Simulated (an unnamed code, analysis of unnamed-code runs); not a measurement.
# FePO4 (P3_121): does an added hole stay on Fe?, part 2 of 2

Aim: the energy barrier that a trapped hole meets when it moves from one Fe atom to another one nearby in FePO4 (P3_121). The model is a cell of 72 host atoms.

unnamed code; plane-wave PAW DFT, PBEsol+U; relaxation of all atoms of a supercell at fixed charge in a uniform background; PAW set soft_1.

So far. Step 2 (The cell without the carrier): The largest displacement from an ideal site is 0.012 Å.

**3. The hole on the first site**

The nearest neighbour or neighbours of the site start displaced and the site's starting moment is changed by the carrier's spin, since a carrier doesn't trap itself in the undistorted lattice.

File A.relax/input.yaml:

```yaml
crystal:
  lattice:
    - [10.16739344, -6.0e-08, 0.0]
    - [-5.08369667, 8.80522104, 0.0]
    - [0.0, 0.0, 11.34037767]
  atoms:
    - { symbol: Fe, position: [0.270545, 0.270508, 0.000555], spin: 5.0 }
    - { symbol: Fe, position: [-0.000508, 0.22944, 0.667238], spin: 5.0 }
    - { symbol: Fe, position: [0.229671, 0.000395, 0.33384], spin: 5.0 }
    - { symbol: P, position: [0.270349, 0.271081, 0.500369] }
    - { symbol: P, position: [0.000106, 0.228961, 0.167048] }
    - { symbol: P, position: [0.229011, 0.000112, 0.833745] }
    - { symbol: O, position: [0.131769, 0.205846, 0.125968] }
    - { symbol: O, position: [0.293635, 0.425677, 0.458716] }
    - { symbol: O, position: [0.074003, 0.368536, 0.792427] }
    - { symbol: O, position: [0.425182, 0.294793, 0.541857] }
    - { symbol: O, position: [0.368906, 0.074772, 0.208787] }
    - { symbol: O, position: [0.205309, 0.131098, 0.875609] }
    - { symbol: O, position: [0.2075, 0.157817, 0.396641] }
    - { symbol: O, position: [0.341743, 0.050606, 0.729678] }
    - { symbol: O, position: [0.450003, 0.291976, 0.063056] }
    - { symbol: O, position: [0.04989, 0.34258, 0.270495] }
    - { symbol: O, position: [0.291818, 0.449666, 0.937612] }
    - { symbol: O, position: [0.15739, 0.208236, 0.604286] }
    - { symbol: Fe, position: [0.270771, 0.770621, 6.0e-05], spin: 5.0 }
    - { symbol: Fe, position: [-0.000195, 0.729624, 0.667244], spin: 5.0 }
    - { symbol: Fe, position: [0.229044, 0.500276, 0.333604], spin: 5.0 }
    - { symbol: P, position: [0.27062, 0.77108, 0.500391] }
    - { symbol: P, position: [0.000426, 0.729313, 0.167013] }
    - { symbol: P, position: [0.228882, 0.499746, 0.833731] }
    - { symbol: O, position: [0.131653, 0.705969, 0.125218] }
    - { symbol: O, position: [0.294326, 0.925951, 0.459022] }
    - { symbol: O, position: [0.074277, 0.868697, 0.792445] }
    - { symbol: O, position: [0.42919, 0.790736, 0.548573] }
    - { symbol: O, position: [0.368421, 0.574705, 0.208613] }
    - { symbol: O, position: [0.205661, 0.631219, 0.875104] }
    - { symbol: O, position: [0.207615, 0.658087, 0.396497] }
    - { symbol: O, position: [0.350186, 0.559162, 0.726421] }
    - { symbol: O, position: [0.449985, 0.792191, 0.063093] }
    - { symbol: O, position: [0.050691, 0.842269, 0.270935] }
    - { symbol: O, position: [0.292453, 0.950005, 0.937269] }
    - { symbol: O, position: [0.157549, 0.708204, 0.60423] }
    - { symbol: Fe, position: [0.770201, 0.269689, 0.000328], spin: 5.0 }
    - { symbol: Fe, position: [0.499618, 0.229835, 0.666836], spin: 5.0 }
    - { symbol: Fe, position: [0.729576, 4.4e-05, 0.333763], spin: 5.0 }
    - { symbol: P, position: [0.770553, 0.270866, 0.500341] }
    - { symbol: P, position: [0.500218, 0.229318, 0.167049] }
    - { symbol: P, position: [0.728446, -0.00066, 0.833684] }
    - { symbol: O, position: [0.631357, 0.205592, 0.125672] }
    - { symbol: O, position: [0.794204, 0.425638, 0.45879] }
    - { symbol: O, position: [0.574215, 0.368735, 0.792116] }
    - { symbol: O, position: [0.925161, 0.294343, 0.542172] }
    - { symbol: O, position: [0.869171, 0.07421, 0.208905] }
    - { symbol: O, position: [0.704532, 0.130257, 0.875371] }
    - { symbol: O, position: [0.707969, 0.157812, 0.396469] }
    - { symbol: O, position: [0.841737, 0.050058, 0.729965] }
    - { symbol: O, position: [0.94959, 0.290847, 0.062747] }
    - { symbol: O, position: [0.550528, 0.342685, 0.270696] }
    - { symbol: O, position: [0.79179, 0.448963, 0.937423] }
    - { symbol: O, position: [0.657136, 0.207924, 0.60395] }
    - { symbol: Fe, position: [0.770341, 0.77026, 0.000698], spin: 5.0 }
    - { symbol: Fe, position: [0.499429, 0.728952, 0.666774], spin: 4.0 }
    - { symbol: Fe, position: [0.729952, 0.500306, 0.333536], spin: 5.0 }
    - { symbol: P, position: [0.770772, 0.770944, 0.500403] }
    - { symbol: P, position: [0.499913, 0.729261, 0.167082] }
    - { symbol: P, position: [0.72899, 0.499677, 0.833873] }
    - { symbol: O, position: [0.631053, 0.705464, 0.125768] }
    - { symbol: O, position: [0.794053, 0.925663, 0.459089] }
    - { symbol: O, position: [0.570019, 0.860587, 0.785272] }
    - { symbol: O, position: [0.925454, 0.79469, 0.542292] }
    - { symbol: O, position: [0.869348, 0.57449, 0.208567] }
    - { symbol: O, position: [0.705593, 0.630786, 0.875838] }
    - { symbol: O, position: [0.708633, 0.658229, 0.396304] }
    - { symbol: O, position: [0.842129, 0.550261, 0.730052] }
    - { symbol: O, position: [0.949885, 0.792175, 0.06339] }
    - { symbol: O, position: [0.550207, 0.842503, 0.270824] }
    - { symbol: O, position: [0.791357, 0.949149, 0.937495] }
    - { symbol: O, position: [0.648685, 0.708564, 0.607233] }
total_charge: 1
basis:
  ecutwfc: 420
  xc_grid: 2
hamiltonian:
  xc: pbesol
  hubbard:
    sites: [{ species: Fe, l: d, u_eff: 4.0 }]
    projectors: ortho-atomic
  pseudopotentials: { kind: paw, paw: { folder: soft_1 }, xc_functional: pbe }
kpoints:
  mp_grid: { grid: [1, 1, 1] }
magnetization:
  spin_polarized: true
  initial_magnetization: 59
  spin_locking: { lock_magnetization: hard }
scf:
  occupations: { method: fermi_dirac, width: 0.01 }
  max_iter: 120
  lower_state_search: "off"
output:
  forces: true
relax:
  f_tol: 0.015
  max_steps: 70
  escape_saddle: false
checkpoint:
  write: "../A.relax.run"
  compress: false
  write_wavefunctions: true
  write_every: 100000
```

Command:

```bash
$ dft run input.yaml --threads 32 --pin off --max-ram 84787MiB --backend cuda --events-out ev --progress --plain --runs-dir out --max-vram 78GiB
```

Numbers of over 12 decimals in the logs are rounded to 6 here.

The log of the run:

```text
[...]
Crystal: 72 atoms, lattice volume = 1015.260 Å³
Basis set: ecut = 420 eV, 19789 PW (Γ), exchange–correlation on 144×144×160 points (8 copies of the dense FFT grid, shifted against one another)
Bands: 371, of which v1, the nominal top of the filled ones, is band 270 counted from 1 (269 counted from 0)
Symmetry: 1 space group operations
[...]
k-points: 1
[...]
Starting moments: Σ|m| = 59 μB on 12 of 72 sites
[...]
SCF iter   1: F=—  HF=-89213.719119 eV  |Δ(HF+E_count)|=         —  Δρ=1.41e-1 (↑5.02e-2 ↓1.41e-1)  dr2=3.16e2  dr2_m=4.43e1  M=59.000 μB ∫|m|=59.000 μB  Hψ=3087
[...]
SCF iter   2: F=—  HF=-89188.736934 eV  |Δ(HF+E_count)|=    2.50e1  Δρ=4.80e-2 (↑4.40e-2 ↓4.80e-2)  dr2=6.84e1  dr2_m=1.13e0  M=59.000 μB ∫|m|=59.158 μB  Hψ=1600
[...]
SCF iter  16: F=-89180.455770 eV  HF=-89180.455770 eV  |Δ(HF+E_count)|=   5.28e-7  Δρ=9.91e-6 (↑9.70e-6 ↓9.91e-6)  dr2=2.04e-6  dr2_m=5.10e-7  M=59.000 μB ∫|m|=59.117 μB  Hψ=1939
SCF 1 converged in 16 iterations: F = -89180.455770 eV  dr2 = 2.04e-6
[...]
relax step   1: F+E_penalty+E_count = -89180.45576963 eV  Δ(F+E_penalty+E_count) = +0.000e0 eV  max|allowed force component| = 2.738e0 eV/Å  Δτ_max = 0.0000 Å  (16 SCF iters, dr2 threshold 5.63e-6 eV, accepted)
[...]
relax step   2: F+E_penalty+E_count = -89180.85225238 eV  Δ(F+E_penalty+E_count) = -3.965e-1 eV  max|allowed force component| = 1.783e0 eV/Å  Δτ_max = 0.0420 Å  (9 SCF iters, dr2 threshold 1.00e-4 eV, accepted)
relax step   3: F+E_penalty+E_count = -89181.11572442 eV  Δ(F+E_penalty+E_count) = -2.635e-1 eV  max|allowed force component| = 3.466e-1 eV/Å  Δτ_max = 0.0795 Å  (10 SCF iters, dr2 threshold 1.00e-4 eV, accepted)
relax step   4: F+E_penalty+E_count = -89181.13860867 eV  Δ(F+E_penalty+E_count) = -2.288e-2 eV  max|allowed force component| = 4.551e-2 eV/Å  Δτ_max = 0.0582 Å  (11 SCF iters, dr2 threshold 7.51e-6 eV, accepted)
[...]
SCF iter   4: F=—  HF=-89181.138619 eV  |Δ(HF+E_count)|=   1.91e-3  Δρ=3.25e-4 (↑3.19e-4 ↓3.25e-4)  dr2=1.13e-3  dr2_m=3.65e-4  M=59.000 μB ∫|m|=59.080 μB  Hψ=607
SCF iter   5: F=—  HF=-89181.133375 eV  |Δ(HF+E_count)|=   5.24e-3  Δρ=1.54e-4 (↑1.50e-4 ↓1.54e-4)  dr2=2.77e-4  dr2_m=6.77e-5  M=59.000 μB ∫|m|=59.080 μB  Hψ=955
[...]
SCF iter  11: F=—  HF=-89181.140241 eV  |Δ(HF+E_count)|=   2.74e-7  Δρ=2.76e-6 (↑2.76e-6 ↓1.77e-6)  dr2=1.71e-7  dr2_m=1.44e-8  M=59.000 μB ∫|m|=59.080 μB  Hψ=1125
[...]
SCF iter  13: F=-89181.140241 eV  HF=-89181.140241 eV  |Δ(HF+E_count)|=   4.34e-9  Δρ=5.07e-7 (↑5.07e-7 ↓4.20e-7)  dr2=7.80e-9  dr2_m=4.25e-10  M=59.000 μB ∫|m|=59.080 μB  Hψ=1802
SCF 5 converged in 13 iterations: F = -89181.140241 eV  dr2 = 7.80e-9
relax step   5: F+E_penalty+E_count = -89181.14024123 eV  Δ(F+E_penalty+E_count) = -1.633e-3 eV  max|allowed force component| = 9.588e-3 eV/Å  Δτ_max = 0.0170 Å  (13 SCF iters, accepted)
[...]
NSCF: frozen V_eff on 1 k-points
[...]
SCF converged after 13 iterations
Stability checked in part: among states of this total moment the steps that led to this state did not find it unstable. No probe was made; neither looks for a lower state of another moment (fixed_total_moment; see scf.lower_state_search)
Magnetization: 59.0000 μB (299.0000 up, 240.0000 down)
Absolute magnetization: 59.0796 μB (∫|ρ↑−ρ↓|, with the PAW one-centre terms)
[...]
Per-site moments (μB) at R_I (Å): [(3.745392, 0.768572), (3.744539, 0.768426), (3.744615, 0.768442), [... 7 left out ...]
Free energy (F): -89181.140241 eV
[...]
Internal energy: -89181.120170 eV  (E = F + TS)
E sigma→0 (E₀):  -89181.130206 eV
Entropy (-TS):   -0.020071 eV (-0.279 meV/atom)
Fermi energy:    3.075572 (↑ 3.075572, ↓ 4.014638) eV
[...]
--- Forces (eV/Å), atoms counted from 1 ---
  atom   1  Fe    -0.00101102    -0.00110552     0.00481304
  atom   2  Fe    -0.00195225    -0.00370178    -0.00281077
  [... 4 atoms left out ...]
  [... 66 more lines of this table ...]
  max |Σ_I F_I| component: 8.57e-6 eV/Å
--- Band table (eV) ---
[...]
Occupation matrices written to <dir>
--- Relaxed structure (5 steps of the walk, 5 accepted, 0 SCFs on fresh bases) ---
  F+E_penalty+E_count = -89181.14024123 eV   max|allowed force component| = 9.588e-3 eV/Å
  atoms:
    - { symbol: Fe, position: [0.270304, 0.270302, 0.000189] }
    - { symbol: Fe, position: [3.274334314895544e-5, 0.229741, 0.667013] }
    [... 4 atoms left out ...]
  [... 66 more lines of this table ...]
```

It took 5.5 s on 1 × NVIDIA GB200 with 32 threads of Arm Neoverse V2, shared host; peak memory 1.5 GiB; 24 s of CPU time.

The steps of the relaxation:

| step | energy less that of the first step (eV) | largest force component (eV/Å) |
| --- | --- | --- |
| 1 | 0.0000 | 2.7383 |
| 2 | -0.3965 | 1.7827 |
| 3 | -0.6600 | 0.3466 |
| 4 | -0.6828 | 0.0455 |
| 5 | -0.6845 | 0.0096 |

The atoms that moved most (Å):

| atom | dx | dy | dz | length |
| --- | --- | --- | --- | --- |
| O63 | 0.003 | 0.072 | 0.078 | 0.106 |
| O28 | -0.058 | 0.031 | -0.074 | 0.099 |
| O72 | 0.091 | 0.003 | -0.034 | 0.097 |
| O32 | -0.043 | -0.072 | 0.039 | 0.093 |
| O35 | -0.009 | -0.008 | 0.005 | 0.013 |
| O16 | 0.011 | -0.003 | 0.004 | 0.012 |
| O13 | 0.011 | -0.001 | -0.001 | 0.011 |
| O8 | 0.010 | 0.000 | -0.001 | 0.011 |

The moves above count from the input, in which the site's nearest neighbours were already displaced; the distances below compare with the cell without the carrier.

Distances from Fe56 without and with the hole:

| atom | without (Å) | with (Å) |
| --- | --- | --- |
| O32 | 1.87 | 1.86 |
| O72 | 1.87 | 1.86 |
| O28 | 1.88 | 1.87 |
| O63 | 1.88 | 1.87 |

The largest changes of the moments are -0.02 μB on O26, -0.02 μB on O28 and -0.02 μB on O63. The carrier did not stay on the chosen site.

**4. Summary of results**

```
carrier trapped on the chosen site     : no
size of the moment change on that site : 0.01 μB
```

What this shows: With PBEsol+U (4 eV) (Fe d 4.0 eV) the hole does not stay on the chosen Fe atom: it is spread over more than 30 atoms in effect, so no hop between such sites was computed. The magnetic order was assumed and need not be the ground state; parallel spins on neighbours help a carrier to spread. The search for lower electronic states was switched off. Another U, a hybrid or another start may give another answer. Keep in mind: sampling at the zone centre alone can move energies of charged and open-shell states by tenths of an eV or more in cells of this size; gap and trapping depend on the U chosen (Fe d 4.0 eV).

[Logs are printed without paths, hosts, clocks, repeated set-up lines and the standing remarks that a program may print on its own settings, such as how far it seeks lower states.]

[Hosts, paths, dates, database ids (printed as entryN), source tags and the programs' standing remarks are cut or masked in the printed files.]
